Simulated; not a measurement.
# Optical spectrum of TiSeS (model structure), level by level, part 2 of 2

How far do the settings move the optical read-outs of TiSeS (model structure)? The cell was made here by substitution or stacking, whether or not such a phase is known.

DFT, PBE, plane-wave PAW, default files, scalar-relativistic, independent-particle optical response without local fields.

So far. Step 6 (Uniaxial strain, x +4.0 %): The strongest peak, at 1.26 eV before, now lies at 3.61 eV (another peak of like height takes the lead), at 1.9 times the base run's time.

## (7) Functional PBEsol (continued)

The absorbance of the free sheet has structure finer than the step of the table below, so its rows give means over 0.5 eV, whole bins alone (the curve runs from 0.3 to 12 eV). Peaks (eV: height): base run 1.25: 22.1, 3.35: 10.6, 3.85: 17.9, 4.35: 14.8, 5.50: 13.1, 7.60: 8.77, 10.10: 17.0; functional PBEsol 1.25: 22.0, 3.35: 10.5, 3.85: 17.6, 4.35: 14.7, 5.50: 12.3, 7.65: 9.63, 10.00: 15.7.

The runs together. Absorbance of the free sheet against photon energy; means over each step:

```
photon energy (eV)  base run (%)  functional PBEsol (%)
               1.0          7.92                   8.91
               1.5          9.84                   9.09
               2.0          3.70                   3.73
               2.5          5.83                   5.96
               3.0          5.94                   6.10
               3.5          8.76                   8.52
               4.0          13.9                   13.8
               4.5          13.1                   13.0
               5.0          9.44                   9.61
               5.5          8.28                   8.47
               6.0          5.63                   5.77
               6.5          3.81                   3.94
               7.0          3.35                   3.62
               7.5          6.62                   6.61
               8.0          6.08                   6.73
               8.5          8.13                   8.91
               9.0          10.8                   11.1
               9.5          11.2                   11.3
              10.0          13.5                   13.6
              10.5          13.0                   12.5
              11.0          10.8                   10.5
              11.5          9.48                   9.27
```

The strongest peak goes from 1.26 to 1.24 eV, at about the same cost.

## (8) Line width, 0.3 eV

The broadening is typed; it stands in for lifetimes and for the finite mesh, and it sets peak heights.

This step: DFT, PBE, plane-wave PAW, default files, scalar-relativistic, independent-particle optical response without local fields.

File input.yaml:

```yaml
crystal:
  lattice:
    - [3.472207696, 5.1e-09, 0.0]
    - [-1.7361038524, 3.0070200694, 0.0]
    - [0.0, 0.0, 30.1856374017]
  atoms:
    - { symbol: Se, position: [0.0, 0.0, 0.3652322168] }
    - { symbol: Ti, position: [0.3333333333, 0.6666666667, 0.3112680934] }
    - { symbol: S, position: [0.6666666667, 0.3333333333, 0.2668640698] }
  periodic: [true, true, false]
kpoints:
  mp_grid: { grid: [12, 12, 1] }
scf:
  occupations: { method: fermi_dirac, width: 0.05 }
hamiltonian:
  xc: pbe
  pseudopotentials: { kind: paw }
output:
  optics:
    e_range: [0, 12]
    de: 0.05
    sigma: 0.3
    drude_damping: 0.03
    nscf_kmesh: { grid: [21, 21, 1] }
    bands: { spectra_wanted_up_to: 12 }
```

Run with:

```console
$ dft run input.yaml --threads 4 --pin off --max-ram 8192MiB --backend cpu --events-out ev --progress --plain --runs-dir out
```

Run time: 74 s. Hardware: 4 threads of Intel Xeon Platinum 8488C (Sapphire Rapids), shared host; peak memory 2.1 GiB.

This step gave:

- strongest absorbance peak: 10.20 eV
- peak absorbance: 13.92 %
- bands summed: 66
- spectra valid up to: 18.29 eV
- program's estimate of the k-sum error in Im epsilon: 0.03 %
- electrons in the f-sum: 18.11

The absorbance of the free sheet has structure finer than the step of the table below, so its rows give means over 0.25 eV, whole bins alone (the curve runs from 0.3 to 12 eV). Peaks (eV: height): base run 1.250: 22.1, 3.350: 10.6, 3.850: 17.9, 4.350: 14.8, 5.500: 13.1, 7.600: 8.77, 10.100: 17.0; line width, 0.3 eV 1.300: 12.2, 4.000: 13.4, 10.200: 13.9.

The runs together. Table of absorbance of the free sheet by photon energy; means over each step:

```
photon energy (eV)  base run (%)  line width, 0.3 eV (%)
              0.50          1.34                    1.89
              0.75          4.24                    3.96
              1.00          6.02                    7.79
              1.25          16.3                    11.6
              1.50          8.33                    10.2
              1.75          4.44                    6.05
              2.00          3.50                    4.20
              2.25          4.08                    4.49
              2.50          6.41                    5.65
              2.75          6.11                    6.19
              3.00          5.82                    6.37
              3.25          7.57                    7.38
              3.50          8.03                    9.20
              3.75          13.1                    11.9
              4.00          13.5                    13.3
              4.25          13.1                    13.1
              4.50          12.9                    12.9
              4.75          12.6                    11.9
              5.00          9.36                    9.80
              5.25          6.53                    8.29
              5.50          9.96                    8.19
              5.75          6.59                    7.17
              6.00          5.47                    5.71
              6.25          4.39                    4.68
              6.50          4.39                    3.96
              6.75          2.71                    3.37
              7.00          3.29                    3.54
              7.25          4.35                    4.67
              7.50          6.72                    6.25
              7.75          7.44                    6.85
              8.00          5.90                    6.39
              8.25          6.16                    6.59
              8.50          7.44                    8.15
              8.75          11.2                    10.1
              9.00          10.7                    10.8
              9.25          11.3                    11.1
              9.50          11.4                    11.3
              9.75          11.2                    11.9
             10.00          14.0                    13.3
             10.25          13.9                    13.8
             10.50          13.2                    13.0
             10.75          11.5                    11.8
             11.00          10.9                    10.8
             11.25          9.65                    10.2
             11.50          10.1                    9.66
             11.75          8.85                    9.31
```

The strongest peak, at 1.26 eV before, now lies at 10.2 eV (another peak of like height takes the lead), at about the same cost.

## (9) Outcome

- strongest absorbance peak: 1.26 eV
- peak absorbance: 22.3 %

**Reading.** In the base run the highest peak of the absorbance, the carriers’ rise at the lowest energies apart, is 22.3 % of normally incident light, at 1.26 eV (E ∥ x, up to 12 eV). The carriers' damping of 0.03 eV is typed, not computed; it shapes the response at the lowest energies. The run has no spin polarisation; magnetic order or correlation, untested here, could change the spectrum. In the base run the cell is 30.2 Å high, and the in-plane polarisability is (ε − 1) times that height over 4π; a run in another cell uses its own height. The Fermi-Dirac width of 0.05 eV acts as an electron temperature of 580 K in the carriers' term.

[Logs are printed without paths, hosts, clocks, repeated set-up lines and the standing remarks that a program may print on its own settings, such as how far it seeks lower states.]

[Hosts, paths, dates, database ids (printed as entryN), source tags and the programs' standing remarks are cut or masked in the printed files.]
